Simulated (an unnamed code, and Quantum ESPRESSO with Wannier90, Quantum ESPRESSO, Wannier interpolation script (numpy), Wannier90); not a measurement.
# Ni: Hall conductivities by two programs

The same cell of Ni goes through two programs. Which numbers are robust?

Method: PBEsol, plane waves, spinors with spin–orbit coupling; Wannier interpolation, in the unnamed code, and Quantum ESPRESSO with Wannier90.

**What experiment says.** Anomalous Hall conductivity: -646 S/cm (counted along the magnetisation); bulk nickel, as quoted in X. Wang, D. Vanderbilt, J. R. Yates and I. Souza, arXiv:0708.0858 (2007), Table II.

## (1) Set-up

Symmetry: Fm-3m, No. 225, cubic system. The conventional cell has a = 3.524 Å, b = 3.524 Å, c = 3.524 Å, α = 90.00°, β = 90.00°, γ = 90.00°. Nearest to Ni lie 12 Ni at 2.49 Å.

The cell is taken from the Crystallography Open Database. 

## (2) Self-consistent run, the unnamed code

Anomalous and spin Hall currents need spin–orbit coupling here, so the states are spinors from the start. The run fixes the density and the energy scale for the windows of the Wannier step. With the coupling on, the direction of the moments lowers the symmetry and decides which components may be finite. A path through the zone is solved too, as a test for the model.

Starting order: parallel moments, majority spin along (0.00, 0.00, 1.00).

input.yaml reads:

```yaml
crystal:
  lattice:
    - [0.0, 1.761935, 1.761935]
    - [1.761935, 0.0, 1.761935]
    - [1.761935, 1.761935, 0.0]
  atoms:
    - { symbol: Ni, position: [0.0, 0.0, 0.0], spin: 0.8, spin_axis: [0.0, 0.0, 1.0] }
kpoints:
  mp_grid: { grid: [10, 10, 10] }
  band_path:
    path:
      - [0.0, 0.0, 0.0]
      - [0.5, 0.0, 0.5]
      - [0.625, 0.25, 0.625]
      - [0.375, 0.375, 0.75]
      - [0.0, 0.0, 0.0]
      - [0.5, 0.5, 0.5]
    npoints: 15
scf:
  occupations: { method: fermi_dirac, width: 0.05 }
  n_extra_bands: 10
  max_iter: 120
hamiltonian:
  xc: pbesol
  pseudopotentials: { kind: nc_fr }
magnetization:
  noncollinear: true
  spin_orbit: true
basis:
  ecutwfc: 1070.0
output:
  write_bands: true
  eigenvalues: true
checkpoint:
  write: ck
```

On the command line:

```console
> dft run input.yaml --threads 4 --pin off --max-ram 8192MiB --backend cpu --events-out ev --progress --plain --runs-dir out
```

Numbers of over 12 decimals in the logs are rounded to 6 here.

Output:

```text
Warning: basis.ecutwfc = 1070 eV is below the records' recommended 1333.357926 eV, and the density's cutoff is lower with it unless basis.ecutrho_ratio is high enough to keep the records' density cutoff: compare with a run at a higher cutoff
scf.n_extra_bands = 10 over 18 filled bands (N_el = 18.0): the run solves 28 bands
Engine: dft, aarch64-unknown-linux-gnu
Pseudopotentials: kind: nc_fr
[...]
k-point 0: bands = [... 14 lower, 16.6094, 16.6484, 16.9733, 16.9871, 17.6955, 17.6996, 41.6438, 41.7604, ... 6 higher]
  k-point 1: bands = [... 14 lower, 16.6481, 16.7231, 16.9414, 16.9653, 17.6579, 17.6728, 39.9664, 40.0029, ... 6 higher]
  k-point 2: bands = [... 14 lower, 16.7441, 16.8581, 16.9260, 16.9826, 17.6667, 17.7165, 35.0130, 35.1546, ... 6 higher]
  k-point 101: bands = [... 14 lower, 17.7783, 18.4457, 18.6571, 18.7689, 20.5691, 20.5932, 27.3618, 27.6677, ... 6 higher]
[key lines of the parts left out:]
SCF converged after 11 iterations
Magnetization: |M| = 0.7227 μB,  M = (+0.0000, -0.0000, +0.7227) μB
Free energy (F): -4561.264330 eV
Fermi energy:    18.311327 eV
```

Run time: 19 s. Hardware: 4 threads of Arm Neoverse N1, shared host; peak memory 0.45 GiB; 74 s of CPU time.

Numbers from this step:

```
Fermi energy  : 18.31 eV
magnetization : 0.7227 μB
```

The run ends ferromagnetic, in the typed pattern.

The cutoff lies under the one recommended for these potentials, to save time; total energies need not be converged at it.

## (3) Overlaps and projections

Hall sums need up to millions of k-points, far too many to solve directly. Wannier functions carry the Hamiltonian from a coarse mesh to any point. States in the frozen window are kept exactly on the mesh, and the wide outer window gives the s and p orbitals states to project on.

Trial orbitals: Ni 4s, Ni 4p and Ni 3d (18 spinor functions). The windows are counted from the Fermi energy of the run before: outer to 48.0 eV above it, frozen to 3.0 eV.

input.yaml, the sections that differ from step 2:

```yaml
kpoints:
  mp_grid: { grid: [10, 10, 10] }
checkpoint:
  read: ck
  post_process_only: true
output:
  wannier:
    kmesh: [7, 7, 7]
    projections:
      - { species: Ni, l: s, shell: 4 }
      - { species: Ni, l: p, shell: 4 }
      - { species: Ni, l: d, shell: 3 }
    seedname: w
    disentanglement:
      window: [9.01, 66.31]
      frozen_window: [9.01, 21.31]
      conv_tol: 1.0e-07
      mix: 1.0
    minimise: true
    conv_tol: 1.0e-05
    max_iter: 1500
    write_tb: true
    ahc: { kmesh: [21, 21, 21], sigma_tolerance_s_per_cm: 25.0 }
# crystal, scf, hamiltonian, magnetization, basis: as in step 2
```

Output:

```text
[...]
Ni: the file doesn't list 4p, so it is added from the neutral free atom
[...]
Crystal: 1 atoms, lattice volume = 10.940 Å³
Basis set: ecut = 1070 eV, 893 PW (Γ)
Bands: 28, of which v1, the nominal top of the filled ones, is band 18 counted from 1 (17 counted from 0)
Symmetry: 8 space group operations + 8 with time reversal
[...]
k-points: 102 of 1000 (time reversal used)
[...]
WARN: <dir> 3092 periodic images of 3092 elements of H(R) lie 4.88e-4 to 1.95e-3 Å beyond their element's nearest image, near the 9.77e-4 Å window within which an element is shared among its images; whether they share it moves the interpolated H(k) by 1.8e-2 eV (Frobenius norm, root mean square over the Brillouin zone); at the model's own mesh points H(k) does not change
[key lines of the parts left out:]
Magnetization: |M| = 0.7227 μB,  M = (-0.0000, +0.0000, +0.7227) μB
Free energy (F): -4561.264330 eV
Fermi energy:    18.311327 eV
```

The job ended after 93 s (4 threads; peak memory 1 GiB; 5.7 min of CPU time).

Numbers from this step:

* gauge-invariant spread: 9.508 Å²
* total spread: 12.20 Å²
* line searches of the spread: 49
* subspace iterations: 41
* mean miss of frozen states between mesh points: 0.007099 eV

## (4) Berry-phase sums

Now the model is summed over the zone. Several meshes show the convergence; the finer ones use the symmetry of the state to skip equivalent points.

A script picks the subspace from the projections, lowers the spread by a short descent, and takes spin and orbital operators from the orthonormalised projections. Pairs of states closer than 0.02 eV are damped in the spin and orbital sums (the key broadening serves the optics alone). Meshes are rounded to multiples of the Wannier mesh, and the results are averaged over the point group, which imposes its zeros and equalities. The tops of the windows are set anew from the energies on the Wannier mesh. The key l_leaves_out drops the listed p shells from the orbital operator. Vectors are given as (σ_yz, σ_zx, σ_xy). The axis is that of the majority spin, which the programs print as a positive magnetization (up less down electrons); the magnetic moment of electrons points against their spin, so papers that count along it give the other sign.

berry.in reads:

```
seed = w
model = projections
fermi_energy = 18.31133
temperature = 300
threads = 4
electrons = 10
moments = 0.000 0.000 0.735
meshes = 49 49 49  105 105 105  154 154 154
reduce_mesh = true
outer_window = 9.01 59.72
frozen_window = 9.01 21.31
subspace_iterations = 15
spread_steps = 150
start = atomic
l_leaves_out = 2  # p shells of the metals
broadening = 0.2
plane = -0.0 -0.5 -0.5  0 1 0  0 0 1
plane_points = 61
node_window = 0.2
node_mesh = 14
tight_binding_limit = true
bands_file = bands.tsv
path = 0 0 0  0.5 0 0.5  0.625 0.25 0.625  0.375 0.375 0.75  0 0 0  0.5 0.5 0.5
check_window = 1.5
```

On the command line:

```console
> python berry.py berry.in
```

Output:

```text
Wannier interpolation of Berry-phase quantities

 bands 46, functions 18, k-points 343 (7 7 7), neighbours 8
 states in the outer window: 22 to 36; frozen: 10 to 12
 subspace: Omega_I = 10.4992 A^2 after 15 iterations; least singular value of the projections 8.32e-02; spread descent 16 steps; share on the trial orbitals 0.9932
 total spread 17.1110 A^2
   n      centre (A)                     spread (A^2)
   1    0.0000    0.0000    0.0000     1.3767
   2    0.0000    0.0000    0.0000     1.3864
   3    0.0000    0.0000    0.0000     1.7110
   4    0.0000    0.0000    0.0000     1.7237
   5    0.0000    0.0000    0.0000     1.7110
   6    0.0000    0.0000    0.0000     1.7237
[...]
sums are averaged over 16 operations of the point group (8 with time reversal)
 Fermi level of the model for 10 electrons at 300 K: 18.3288 eV (+17 meV from the typed one)

 bands on the path within 1.5 eV of the Fermi level: miss against the run's own, r.m.s. 13.0 meV, largest 101 meV (724 levels)
 model ready after 29 s

 anomalous Hall conductivity at the Fermi level (S/cm)
   mesh            T = 0: yz          zx          xy    |  T: yz          zx          xy       seconds   points summed
   49   49   49          0.0         0.0      2649.7  |         0.0         0.0      2245.4      36.9    117649
  105  105  105          0.0         0.0      2428.7  |         0.0         0.0      2351.7      29.4     98784
  154  154  154          0.0         0.0      2645.8  |         0.0         0.0      2305.9      85.2    286062
 mesh 49 49 49: spin Hall z:xy x:yz y:zx    1305.4    2207.3    2055.9; orbital    1370.2    1470.0    1425.7; Nernst   0.000   0.000  -1.903
 mesh 105 105 105: spin Hall z:xy x:yz y:zx    1318.8    2191.2    2048.1; orbital    1377.7    1472.2    1421.8; Nernst   0.000   0.000  -2.828
 mesh 154 154 154: spin Hall z:xy x:yz y:zx    1316.9    2191.0    2045.5; orbital    1376.0    1477.8    1416.7; Nernst   0.000   0.000  -1.911
 without the off-diagonal position elements, mesh 105 105 105, at T:         0.0         0.0      2352.1
 largest part removed by the averaging on the shifted mesh 49 49 49 (noise of model and mesh): ahc 47, shc 41, ohc 30

 at the Fermi level, T = 300 K: states below 10.000, density of states 1.702 /eV a cell
 anomalous Nernst conductivity yz zx xy (A/(m K)):     0.000     0.000    -1.911
 plasma energies xx yy zz (eV):    6.704    6.704    6.677
 spin moment of the model (muB):    0.000    0.000    0.671
 orbital moment about the atoms (muB):   0.0000   0.0000   0.0557
 spin Hall conductivity ((hbar/e) S/cm); rows current, columns field
   x         0.0        0.0        0.0
             0.0        0.0     2191.0
             0.0    -2045.5        0.0
   y         0.0        0.0    -2191.0
             0.0        0.0        0.0
          2045.5        0.0        0.0
   z         0.0     1316.9        0.0
         -1316.9        0.0        0.0
             0.0        0.0        0.0
 orbital (atom-centred) Hall conductivity ((hbar/e) S/cm); rows current, columns field
   x         0.0        0.0        0.0
             0.0        0.0     1477.8
             0.0    -1416.7        0.0
   y         0.0        0.0    -1477.8
             0.0        0.0        0.0
          1416.7        0.0        0.0
   z         0.0     1376.0        0.0
         -1376.0        0.0        0.0
             0.0        0.0        0.0
[...]
curvature map on 61 x 61 points: largest |Omega| x y z (A^2)      729.7      528.6      529.0

 touching points of neighbouring bands within 0.2 eV: 28 found (16 s; the search isn't exhaustive)
    k (fractional)              lower band  E-EF (eV)  Chern number
   0.1075   0.1075  -0.2615       11      -0.010 line or unresolved
  -0.1075  -0.1075   0.2615       11      -0.010 line or unresolved
   0.3670   0.3670   0.0000       11      -0.016       +1
   0.4696   0.4697  -0.0607        8       0.069 line or unresolved
   0.3690   0.3690   0.2615       11      -0.010 line or unresolved
  -0.0055   0.3826   0.3882       10       0.078       -1
   0.3826  -0.0055   0.3882       10       0.078       -1
  -0.3690  -0.3690  -0.2615       11      -0.010 line or unresolved
  -0.1075  -0.3690   0.0000       11      -0.010 line or unresolved
  -0.3690  -0.1075   0.0000       11      -0.010 line or unresolved
   0.1075   0.3690   0.0000       11      -0.010 line or unresolved
   0.3690   0.1075   0.0000       11      -0.010 line or unresolved
  -0.3670  -0.3670   0.0000       11      -0.016       -1
  -0.0504  -0.3694  -0.4198        9      -0.082 line or unresolved
  -0.3694  -0.0504  -0.4198        9      -0.082 line or unresolved
  -0.0564   0.3643   0.3079        9      -0.112 line or unresolved
   0.3643  -0.0564   0.3079        9      -0.112 line or unresolved
  -0.0443   0.4557   0.5000        8       0.052       -1
   0.4557  -0.0443   0.5000        8       0.052       -1
  -0.0327  -0.4008  -0.3875        9      -0.082       -1
  -0.4008  -0.0327  -0.3875        9      -0.082       -1
  -0.4000  -0.4000   0.0000        8       0.037       +1
   0.3784   0.3784   0.0000       10       0.003 line or unresolved
  -0.3784  -0.3784   0.0000       10       0.003 line or unresolved
  -0.4557   0.0443  -0.5000        8       0.052       +1
   0.0443  -0.4557  -0.5000        8       0.052       +1
   0.4683  -0.4711  -0.0028        8       0.069 line or unresolved
  -0.4711   0.4683  -0.0028        8       0.069 line or unresolved

 done after 216 s
```

Run time: 3.6 min. Hardware: 4 threads; peak memory 0.49 GiB.

The model follows the run's bands within 1.5 eV of the Fermi energy to 13 meV r.m.s. and 101 meV at worst, inside the 50 and 400 meV that were set as limits.

On the meshes from coarse to fine the Hall conductivity along the spin axis at 300 K reads 2245, 2352 and 2306 S/cm. The last step changes it by about 2 %, so at the Fermi energy the sum has settled for this model.

On the meshes from coarse to fine the spin Hall component z:xy at 300 K reads 1305, 1319 and 1317 (hbar/e) S/cm. The last step changes it by under 1 %, so at the Fermi energy the sum has settled for this model.

T = 300 K, mesh [154, 154, 154]. Anomalous Hall conductivity, xy against shift of the Fermi energy, zero at the neutral filling:

```csv
shift of the Fermi energy (eV),"anomalous Hall conductivity, xy (S/cm)"
-1.50,-1326
-1.40,-624
-1.35,-409
-1.25,-574
-1.20,-698
-1.10,-1104
-1.00,-1573
-0.95,-1876
-0.85,-2598
-0.75,-2786
-0.70,-2638
-0.60,-1401
-0.55,-870
-0.45,-460
-0.35,-200
-0.30,-56.4
-0.20,361
-0.10,1197
-0.05,1876
0.00,2306
0.05,2157
0.10,1757
0.20,1332
0.30,852
0.35,631
0.45,341
0.55,244
0.60,214
0.70,169
0.75,152
0.85,125
0.95,105
1.00,96.8
1.10,82.9
1.20,71.9
1.25,67.2
1.35,59
1.40,55.5
1.50,49.3
```

T = 300 K, mesh [154, 154, 154]. The spin Hall conductivity, z:xy by shift of the Fermi energy, zero at the neutral filling:

shift of the Fermi energy (eV), spin Hall conductivity, z:xy ((hbar/e) S/cm) and a bar from the least value:
```
    -1.50       -667 
    -1.35       -528 ##
    -1.20       -243 ######
    -1.05        -93 #########
    -0.95        374 ################
    -0.80       1252 #############################
    -0.65        512 ##################
    -0.50        244 ##############
    -0.35        293 ###############
    -0.20        487 #################
    -0.05       1115 ###########################
     0.00       1317 ##############################
     0.05       1295 ##############################
     0.20        912 ########################
     0.35        446 #################
     0.50        249 ##############
     0.65        188 #############
     0.80        151 ############
     0.95        125 ############
     1.05        112 ############
     1.20         96 ############
     1.35         84 ###########
     1.50         74 ###########
```

## (5) The state with spin–orbit coupling, Quantum ESPRESSO

The second program starts from the same cell and the same pattern of moments (typed as fractions of the valence charge, somewhat larger).

Starting order: parallel moments, majority spin along (0.00, 0.00, 1.00).

scf.in reads:

```
&control
  calculation = 'scf', prefix = 'w', outdir = './tmp', pseudo_dir = './pseudo'
/
&system
  ibrav = 0, nat = 1, ntyp = 1
  ecutwfc = 83
  occupations = 'smearing', smearing = 'fd', degauss = 0.003675
  nbnd = 29
  noncolin = .true., lspinorb = .true.
  starting_magnetization(1) = 0.067, angle1(1) = 0.0000, angle2(1) = 0.0000
/
&electrons
  conv_thr = 1e-09, mixing_beta = 0.4, mixing_mode = 'plain', electron_maxstep = 100
/
CELL_PARAMETERS angstrom
 0.00000000 1.76193500 1.76193500
 1.76193500 0.00000000 1.76193500
 1.76193500 1.76193500 0.00000000
ATOMIC_SPECIES
 Ni 1.0 Ni.upf
ATOMIC_POSITIONS crystal
 Ni 0.00000000 0.00000000 0.00000000
K_POINTS automatic
 10 10 10 0 0 0
```

On the command line:

```console
> OMP_NUM_THREADS=1 mpirun -n 4 pw.x -nk 4 -in scf.in > scf.out
```

Output:

```text
[excerpt: banner, timings and solver notes left out]
Program PWSCF v.7.5 starts
     bravais-lattice index     =            0
     lattice parameter (alat)  =       4.7087  a.u.
     unit-cell volume          =      73.8238 (a.u.)^3
     number of atoms/cell      =            1
     number of atomic types    =            1
     number of electrons       =        18.00
     number of Kohn-Sham states=           29
[...]
Called by *egterg:
     Called by h_psi:
     General routines
     Parallel routines
=------------------------------------------------------------------------------=
   JOB DONE.
=------------------------------------------------------------------------------=
=------------------------------------------------------------------------------=
   JOB DONE.
=------------------------------------------------------------------------------=
[key lines of the parts left out:]
total magnetization       =    -0.00     0.00     0.72 Bohr mag/cell
!    total energy              =    -335.25285756 Ry
the Fermi energy is    18.3116 ev
convergence has been achieved in  10 iterations
```

Numbers from this step:

* Fermi energy: 18.31 eV
* magnetization: 0, 0, 0.72 μB
* absolute magnetization: 0.81 μB

The run ends ferromagnetic, in the typed pattern.

## (6) States on the Wannier mesh

This interface needs every point of a uniform mesh, without symmetry, and many empty states for the outer window.

nscf.in reads:

```
&control
  calculation = 'nscf', prefix = 'w', outdir = './tmp', pseudo_dir = './pseudo', verbosity = 'low'
/
&system
  ibrav = 0, nat = 1, ntyp = 1
  ecutwfc = 83
  occupations = 'smearing', smearing = 'fd', degauss = 0.003675
  nbnd = 46
  noncolin = .true., lspinorb = .true.
  starting_magnetization(1) = 0.067, angle1(1) = 0.0000, angle2(1) = 0.0000
  nosym = .true., noinv = .true.
/
&electrons
  conv_thr = 1e-09, mixing_beta = 0.4, mixing_mode = 'plain', electron_maxstep = 100, diago_full_acc = .true.
/
CELL_PARAMETERS angstrom
 0.00000000 1.76193500 1.76193500
 1.76193500 0.00000000 1.76193500
 1.76193500 1.76193500 0.00000000
ATOMIC_SPECIES
 Ni 1.0 Ni.upf
ATOMIC_POSITIONS crystal
 Ni 0.00000000 0.00000000 0.00000000
K_POINTS crystal
343
 0.0000000000 0.0000000000 0.0000000000 0.00291545
 0.0000000000 0.0000000000 0.1428571429 0.00291545
 0.0000000000 0.0000000000 0.2857142857 0.00291545
 ... (the rest of the uniform mesh)
```

On the command line:

```console
> OMP_NUM_THREADS=1 mpirun -n 4 pw.x -nk 4 -in nscf.in > nscf.out
```

Output:

```text
[excerpt: banner, timings and solver notes left out]
[banner, memory and clock lines left out]
     bravais-lattice index     =            0
     lattice parameter (alat)  =       4.7087  a.u.
     unit-cell volume          =      73.8238 (a.u.)^3
     number of atoms/cell      =            1
     number of atomic types    =            1
     number of electrons       =        18.00
     number of Kohn-Sham states=           46
     kinetic-energy cutoff     =      83.0000  Ry
     charge density cutoff     =     332.0000  Ry
[...]
new r_m :   0.4125 (alat units)  1.9424 (a.u.) for type    1
     The potential is recalculated from file :
     ./tmp/w.save/charge-density
     Starting wfcs are   20 randomized atomic wfcs +   26 random wfcs
     Band Structure Calculation
     End of band structure calculation
     Number of k-points >= 100: set verbosity='high' to print the bands.
     the Fermi energy is    18.3443 ev
     (compare with:    18.3116 eV, computed in scf)
     XML data file, pseudopotentials, collected wavefunctions
```

(Continued in part 2 of 2.)

[Logs and program files are shortened in this print: banners, set-up blocks, solver, clock and traceback lines can be left out without a mark of their own.]

[Logs are printed without paths, hosts, clocks, repeated set-up lines and the standing remarks that a program may print on its own settings, such as how far it seeks lower states.]

[Hosts, paths, dates, database ids (printed as entryN), source tags and the programs' standing remarks are cut or masked in the printed files.]

[Where a cell is said to come from a database of computed structures, the database is the Materials Project.]

[Lattice constants of own cells that a recipe calls measured were typed without a cited source.]
